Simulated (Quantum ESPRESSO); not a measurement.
# Bands by layer and vacuum level of the (110) face of CsCl-type AlCo (16-atom slab)

How far below the vacuum do the levels of the (110) face of CsCl-type AlCo (16-atom slab) lie, and where along the normal do they sit?

Main program and level: Quantum ESPRESSO 7.5; DFT, PBEsol, plane waves, ultrasoft GBRV pseudopotentials, scalar-relativistic.

Report form: the programs' logs are mostly left out.

### Step 1. The structure

The cell holds 16 atoms: 8 Al and 8 Co. Its edges and angles: a = 2.819 Å, b = 3.987 Å, c = 29.955 Å, α = 90.0°, β = 90.0°, γ = 90.0°. It derives from AlCo. How the cell was made: stoichiometric; both faces alike; atoms in the cell: 16. Regions: L1, 2 atoms (1 Co and 1 Al); L2, 2 atoms (1 Co and 1 Al); L3, 2 atoms (1 Co and 1 Al); mid, 4 atoms (2 Al and 2 Co); rest, 6 atoms (3 Al and 3 Co). Vacuum lies along c.

### Step 2. Relaxing the atoms

Levels and vacuum steps follow bond lengths, so the atoms are relaxed first. 4 atoms are held to stand for the bulk.

relax.in

```
&control
  calculation = 'relax'
  prefix = 'pes'
  outdir = './tmp'
  pseudo_dir = './pp'
  tprnfor = .true.
  nstep = 45
  forc_conv_thr = 0.00117
/
&system
  ibrav = 0
  nat = 16
  ntyp = 2
  ecutwfc = 40.0
  ecutrho = 200.0
  occupations = 'smearing'
  nbnd = 97
  smearing = 'fd'
  degauss = 0.00367
  nspin = 2
  starting_magnetization(2) = 0.118
/
&electrons
  conv_thr = 9.6e-08
  mixing_beta = 0.3
  electron_maxstep = 120
  mixing_mode = 'local-TF'
/
&ions
/
ATOMIC_SPECIES
Al 26.9815 al_pbesol_v1.uspp.F.UPF
Co 58.9332 co_pbesol_v1.2.uspp.F.UPF
CELL_PARAMETERS angstrom
 2.819403210 0.000000000 0.000000000
 0.000000000 3.987238257 0.000000000
 0.000000000 0.000000000 29.955333901
ATOMIC_POSITIONS crystal
Al 1.000000000 0.000000000 0.732935709
Co 0.500000000 0.500000000 0.732935709
Al 1.000000000 0.500000000 0.666382650
Co 0.500000000 0.000000000 0.666382650
Al 1.000000000 0.000000000 0.599829590
Co 0.500000000 0.500000000 0.599829590
Al 1.000000000 0.500000000 0.533276530 0 0 0
Co 0.500000000 0.000000000 0.533276530 0 0 0
Al 1.000000000 0.000000000 0.466723470 0 0 0
Co 0.500000000 0.500000000 0.466723470 0 0 0
Al 1.000000000 0.500000000 0.400170410
Co 0.500000000 0.000000000 0.400170410
Al 1.000000000 0.000000000 0.333617350
Co 0.500000000 0.500000000 0.333617350
Al 1.000000000 0.500000000 0.267064291
Co 0.500000000 0.000000000 0.267064291
K_POINTS automatic
10 8 1 0 0 0
```

Launch:

```console
OMP_NUM_THREADS=1 mpirun -n 4 pw.x -nk 4 -in relax.in > relax.out
```

Wall time 52 min (4 MPI ranks of Arm Neoverse V1, shared host).

The run was cut off at its time limit.

### Step 3. Self-consistent run

The self-consistent run comes first.

scf.in

```
&control
  calculation = 'scf'
  prefix = 'pes'
  outdir = './tmp'
  pseudo_dir = './pp'
  tprnfor = .true.
/
&system
  ibrav = 0
  nat = 16
  ntyp = 2
  ecutwfc = 40.0
  ecutrho = 200.0
  occupations = 'smearing'
  nbnd = 97
  smearing = 'fd'
  degauss = 0.00367
  nspin = 2
  starting_magnetization(2) = 0.118
/
&electrons
  conv_thr = 9.6e-08
  mixing_beta = 0.3
  electron_maxstep = 120
  mixing_mode = 'local-TF'
/
ATOMIC_SPECIES
Al 26.9815 al_pbesol_v1.uspp.F.UPF
Co 58.9332 co_pbesol_v1.2.uspp.F.UPF
CELL_PARAMETERS angstrom
 2.819403250 0.000000000 0.000000000
 0.000000000 3.987239550 0.000000000
 0.000000000 0.000000000 29.955333430
ATOMIC_POSITIONS crystal
Al 1.000000000 0.000000000 0.733997550
Co 0.500000000 0.500000000 0.731853210
Al 1.000000000 0.500000000 0.666960370
Co 0.500000000 0.000000000 0.665834040
Al 1.000000000 0.000000000 0.599978050
Co 0.500000000 0.500000000 0.599720340
Al 1.000000000 0.500000000 0.533276530
Co 0.500000000 0.000000000 0.533276530
Al 1.000000000 0.000000000 0.466723470
Co 0.500000000 0.500000000 0.466723470
Al 1.000000000 0.500000000 0.400021950
Co 0.500000000 0.000000000 0.400279660
Al 1.000000000 0.000000000 0.333039630
Co 0.500000000 0.500000000 0.334165960
Al 1.000000000 0.500000000 0.266002450
Co 0.500000000 0.000000000 0.268146790
K_POINTS automatic
14 10 1 0 0 0
```

Launch:

```console
OMP_NUM_THREADS=1 mpirun -n 4 pw.x -nk 4 -in scf.in > scf.out
```

Elapsed: 28 min, on 4 MPI ranks; 1.9 h of CPU time.

This step gave:

```yaml
free_energy: -33197.1028 eV
fermi_energy: 5.497 eV
absolute_magnetization: 0.01 μB
magnetization: 0.01 μB
```

### Step 4. Planar potential and vacuum level

pp.x writes the bare plus Hartree potential and average.x takes its planar mean, whose flat part in the vacuum is the vacuum level.

pp.in

```
&inputpp
  prefix = 'pes'
  outdir = './tmp'
  filplot = 'v.dat'
  plot_num = 11
/
```

average.in

```
1
v.dat
1.0
400
3
3.779
```

Launch:

```console
OMP_NUM_THREADS=1 pp.x -in pp.in > pp.out
OMP_NUM_THREADS=1 average.x < average.in > average.out
```

The job ended after 2.4 s (1 MPI rank).

Numbers from this step:

```
work function, upper face : 5.015 eV
work function, lower face : 5.015 eV
```

The planar mean, electrostatic potential oscillates, so the rows of the table below give means over windows of 2.02 Å about each position, cut where the curve ends. Its maxima inside the range that stand out by 2 % of the span (Å: eV): 9.0: -1.80, 11.0: -1.99, 13.0: -2.09, 15.0: -2.11, 17.0: -2.09, 18.9: -1.99, 21.0: -1.80. Its minima: 8.0: -20.9, 10.0: -21.1, 12.0: -21.3, 14.0: -21.3, 16.0: -21.3, 18.0: -21.3, 19.9: -21.1, 21.9: -20.9.

From the Fermi level. Planar mean, electrostatic potential against z; means over each step:

```
z (Å)  planar mean, electrostatic potential (eV)
 1.01                                       5.02
 3.03                                       5.01
 5.05                                       4.94
 7.07                                      -4.02
 9.09                                      -10.6
11.11                                      -10.8
13.13                                      -10.8
15.15                                      -10.9
17.17                                      -10.8
19.19                                      -10.7
21.21                                      -10.5
23.23                                      0.110
25.25                                       4.98
27.27                                       5.02
29.29                                       5.02
```

### Step 5. Projected DOS and spectra

projwfc.x splits the states by atom and shell, which the spectra need, since each shell has its own cross section.

projwfc.in

```
&projwfc
  prefix = 'pes'
  outdir = './tmp'
  filpdos = 'pes'
  ngauss = 0
  degauss = 0.01102
  DeltaE = 0.05
  Emin = -24.5
  Emax = 17.5
/
```

Launch:

```console
OMP_NUM_THREADS=1 mpirun -n 4 projwfc.x -in projwfc.in > projwfc.out
```

Wall time 17 s (4 MPI ranks).

Numbers from this step:

| Property | Result |
| --- | --- |
| zero of energy | Fermi level |
| share of occupied states in no projected shell | 0.0081 of the occupied states in the window |
| DOS at the Fermi level | 7.940 states/eV/cell |

The DOS has structure finer than the step of the table below, so its rows give means over 0.5 eV, whole bins alone (the curve runs from -13.0 to 3.63 eV). Peaks (eV: height): total -2.57: 17.7, -1.37: 41.4; Co 3d -1.37: 37.1; Al 3p -3.37: 3.16, -1.47: 1.77, 1.13: 1.21; Co 4p -6.57: 1.46, -2.67: 1.81, -1.27: 1.69, 1.13: 1.61; Al 3s -8.77: 0.490, -7.57: 0.658, -5.37: 1.21, -1.67: 0.287.

Table of DOS by E, zero at the Fermi level; means over each step; values in states/eV/cell:

```
E (eV)    total    Co 3d   Al 3p   Co 4p    Al 3s    Co 4s
 -12.0        0        0       0       0        0        0
 -11.5  0.00864        0  5.4e-4  4.5e-4  0.00381  0.00378
 -11.0    0.338   9.7e-5  0.0376  0.0315    0.134    0.133
 -10.5    0.802   9.1e-4   0.148   0.127    0.260    0.262
 -10.0     1.13  0.00331   0.263   0.236    0.308    0.310
  -9.5     1.49  0.00879   0.393   0.368    0.357    0.354
  -9.0     1.79   0.0199   0.502   0.495    0.392    0.373
  -8.5     2.04   0.0363   0.593   0.612    0.415    0.376
  -8.0     2.19   0.0624   0.629   0.689    0.434    0.359
  -7.5     2.94    0.123   0.833   0.978    0.569    0.422
  -7.0     2.86    0.189   0.745   0.998    0.574    0.336
  -6.5     3.81    0.372   0.896    1.35    0.815    0.357
  -6.0     4.20    0.682   0.946    1.33    0.930    0.300
  -5.5     5.13     1.30    1.13    1.21     1.15    0.315
  -5.0     4.81     1.44    1.28   0.931    0.812    0.335
  -4.5     5.12     1.73    1.53   0.893    0.548    0.408
  -4.0     7.51     3.13    2.25    1.12    0.367    0.597
  -3.5     11.2     5.93    3.03    1.34    0.304    0.537
  -3.0     14.3     9.50    2.74    1.49    0.147    0.241
  -2.5     15.4     11.2    2.32    1.47   0.0932    0.156
  -2.0     19.0     15.7    1.27    1.18    0.156    0.435
  -1.5     34.4     30.4    1.62    1.43    0.219    0.414
  -1.0     32.0     28.9   0.992    1.55   0.0642    0.230
  -0.5     15.5     13.6   0.571    1.09   0.0263    0.127
   0.0     8.41     6.44   0.701   0.953   0.0303    0.248
   0.5     10.0     7.18    1.10    1.28   0.0756    0.359
   1.0     7.04     4.11    1.12    1.43    0.121    0.228
   1.5     4.88     2.25    1.02    1.32    0.112    0.146
   2.0     3.62     1.38   0.925    1.12   0.0839   0.0856
   2.5     2.48    0.762   0.691   0.812   0.0623    0.130
   3.0     4.31     1.08   0.795    1.18    0.324    0.853
```

This run's widths, added to any smearing of the DOS itself: Gaussian 0.45 eV, Lorentzian 0.05 eV plus 0.03 an eV of depth. The intensity by binding energy, zero at the Fermi level; values in % of the maximum within 13 eV:

```
binding energy (eV)  21.2 eV   60 eV  150 eV  1486.7 eV  8047.8 eV
               -1.0    0.578   0.591   0.569      0.572      0.843
               -0.5     1.29    1.36    1.29       1.26       1.73
                0.0     13.6    15.2    13.9       13.0       17.2
                0.5     48.4    56.7    51.3       46.1       44.2
                1.0     89.8    94.2    91.5       88.4       81.9
                1.5     91.0    89.4    90.1       91.5       98.2
                2.0     52.7    51.9    51.7       52.9       70.3
                2.5     37.6    35.4    35.7       37.3       45.8
                3.0     31.6    28.1    28.8       31.6       48.5
                3.5     21.8    18.5    18.7       22.4       60.7
                4.0     13.7    10.6    10.7       14.6       60.3
                4.5     9.54    6.92    6.64       10.2       53.8
                5.0     8.84    5.74    5.40       9.51       56.3
                5.5     8.77    4.89    4.56       9.40       61.7
                6.0     6.95    3.24    2.92       7.39       56.0
                6.5     5.59    2.19    1.89       6.04       53.1
                7.0     4.26    1.52    1.25       4.77       46.8
                7.5     3.65    1.20   0.939       4.29       46.4
                8.0     2.95   0.922   0.695       3.63       41.8
                8.5     2.54   0.754   0.548       3.28       39.9
                9.0     2.17   0.625   0.442       2.96       37.5
                9.5     1.80   0.505   0.352       2.60       34.3
               10.0     1.44   0.397   0.277       2.20       29.9
               10.5     1.05   0.289   0.206       1.71       23.7
               11.0    0.577   0.170   0.128      0.973       13.5
               11.5        -  0.0843  0.0701      0.339       4.27
               12.0        -  0.0575  0.0509      0.161       1.72
               12.5        -  0.0470  0.0427      0.111       1.06
```

Maxima picked by a test of local sharpness, so broad peaks and shoulders can be missing; peaks within 0.45 eV of a curve's cut are left out. Valence peaks, by row:

```
photon energy (eV)  binding energy (eV)  height (% of the maximum within 13 eV)  main shell  its share (%)
              21.2                1.247                                     100       Co 3d          96.72
                60                1.247                                     100       Co 3d          99.18
               150                1.247                                     100       Co 3d          99.54
              1487                1.297                                     100       Co 3d          97.02
              8048                7.547                                    46.5       Co 4s          55.28
              8048                5.497                                    61.8       Al 3s           55.5
              8048                3.697                                   62.74       Co 4s           58.3
              8048                1.397                                     100       Co 3d          64.38
```

Shapes are the site's partial DOS without matrix elements, which overweights lines from ligand s bands. Intensity against emission energy less the core level's binding energy, zero at the Fermi level; read off at these points; values in % of the unpolarised maximum:

```
emission energy less the core level's binding energy (eV)  Al K-beta  Al K-beta, E along x  Al K-beta, E along y  Al K-beta, E along z  Al L2,3  Co L-alpha
                                                    -12.0       1.62                  1.65                  1.62                  1.58     1.80       0.229
                                                    -11.0       4.40                  4.47                  4.40                  4.32     13.6       0.291
                                                    -10.0       11.4                  11.7                  11.5                  11.1     29.6       0.397
                                                     -9.0       19.5                  20.1                  19.7                  18.8     37.9       0.601
                                                     -8.0       26.7                  27.7                  26.9                  25.6     46.4        1.02
                                                     -7.0       32.6                  34.2                  32.6                  31.0     62.3        1.98
                                                     -6.0       40.1                  42.9                  39.3                  38.1     91.6        4.38
                                                     -5.0       54.2                  58.1                  53.4                  51.1     82.2        8.22
                                                     -4.0       83.9                  89.1                  87.8                  74.8     40.6        17.4
                                                     -3.4       99.4                   109                   104                  86.0     27.6        29.2
                                                     -3.3       99.9                   109                   104                  86.9     25.2        31.5
                                                     -3.0       97.6                   105                  99.0                  88.5     18.4        38.6
                                                     -2.9       95.7                   102                  96.0                  88.7     16.5        40.9
                                                     -2.0       64.7                  58.4                  58.7                  77.1     16.7        71.3
                                                     -1.0       42.2                  34.4                  44.5                  47.5     9.18        93.2
                                                      0.0       15.7                  11.9                  17.4                  16.3     1.88        27.1
                                                      1.0       3.39                  2.91                  3.54                  3.50    0.296        4.42
```

Sums over each group's atoms; left-over states aren't shared out by site. Site centres, by row:

```
       group  element  shell  occupied states  centre of occupied part (eV)  centre up to the window's top (eV)
     layer 1       Al     3s           0.6649                        -5.364                              -3.601
     layer 1       Al     3p            1.555                        -3.217                              -1.612
     layer 1       Co     4s           0.4882                          -4.8                              -2.753
     layer 1       Co     4p            1.228                        -3.537                              -1.603
     layer 1       Co     3d            7.949                        -1.392                              -1.008
     layer 2       Al     3s           0.5422                         -6.52                              -5.604
     layer 2       Al     3p            1.577                        -4.417                              -3.394
     layer 2       Co     4s           0.4656                        -5.815                              -3.522
     layer 2       Co     4p            1.364                        -4.551                              -2.787
     layer 2       Co     3d            7.973                        -1.866                               -1.44
     layer 3       Al     3s           0.5335                        -6.718                              -5.728
     layer 3       Al     3p            1.562                        -4.571                              -3.417
     layer 3       Co     4s           0.4581                        -5.972                              -3.403
     layer 3       Co     4p            1.376                         -4.59                              -2.764
     layer 3       Co     3d            7.968                        -2.021                               -1.58
      middle       Al     3s            1.065                         -6.78                              -5.729
      middle       Al     3p            3.126                        -4.619                              -3.467
      middle       Co     4s           0.9157                        -6.036                              -3.221
      middle       Co     4p            2.763                        -4.631                              -2.788
      middle       Co     3d            15.94                        -2.076                              -1.628
other layers       Al     3s            1.741                        -6.139                              -4.808
other layers       Al     3p            4.695                        -4.071                              -2.736
other layers       Co     4s            1.412                        -5.515                              -3.218
other layers       Co     4p            3.968                        -4.251                              -2.379
other layers       Co     3d            23.89                         -1.76                              -1.342
```

Window up to 3.6 eV. Shell moments, by row:

```
element  shell  occupied states an atom  centre of occupied part (eV)  rms width of occupied part (eV)  centre up to the window's top (eV)  rms width up to the window's top (eV)
     Al     3s                   0.5683                        -6.289                            2.224                              -5.016                                  3.778
     Al     3p                    1.564                        -4.207                            2.345                              -2.911                                  3.261
     Co     4s                   0.4674                        -5.643                             2.95                              -3.218                                  4.523
     Co     4p                    1.337                        -4.349                            2.661                              -2.482                                  3.673
     Co     3d                    7.965                        -1.839                            1.199                              -1.413                                  1.565
```

Shapes are the site's partial DOS without matrix elements, which overweights lines from ligand s bands. Emission peaks, by row:

```
                line  energy (eV)  height (%)
           Al K-beta       -3.297         100
Al K-beta, E along x       -3.297       109.4
Al K-beta, E along y       -3.347       103.7
Al K-beta, E along z       -2.847        88.8
             Al L2,3       -5.547         100
             Al L2,3       -1.697       19.27
          Co L-alpha       -1.297         100
```

(Part 1 of 2 ends here.)

[Logs are printed without paths, hosts, clocks, repeated set-up lines and the standing remarks that a program may print on its own settings, such as how far it seeks lower states.]

[Hosts, paths, dates, database ids (printed as entryN), source tags and the programs' standing remarks are cut or masked in the printed files.]

[Maps of the electrostatic potential energy from the unnamed code leave out the sawtooth potential of an applied field or a dipole correction, so their vacuum need not be flat; work functions include it.]
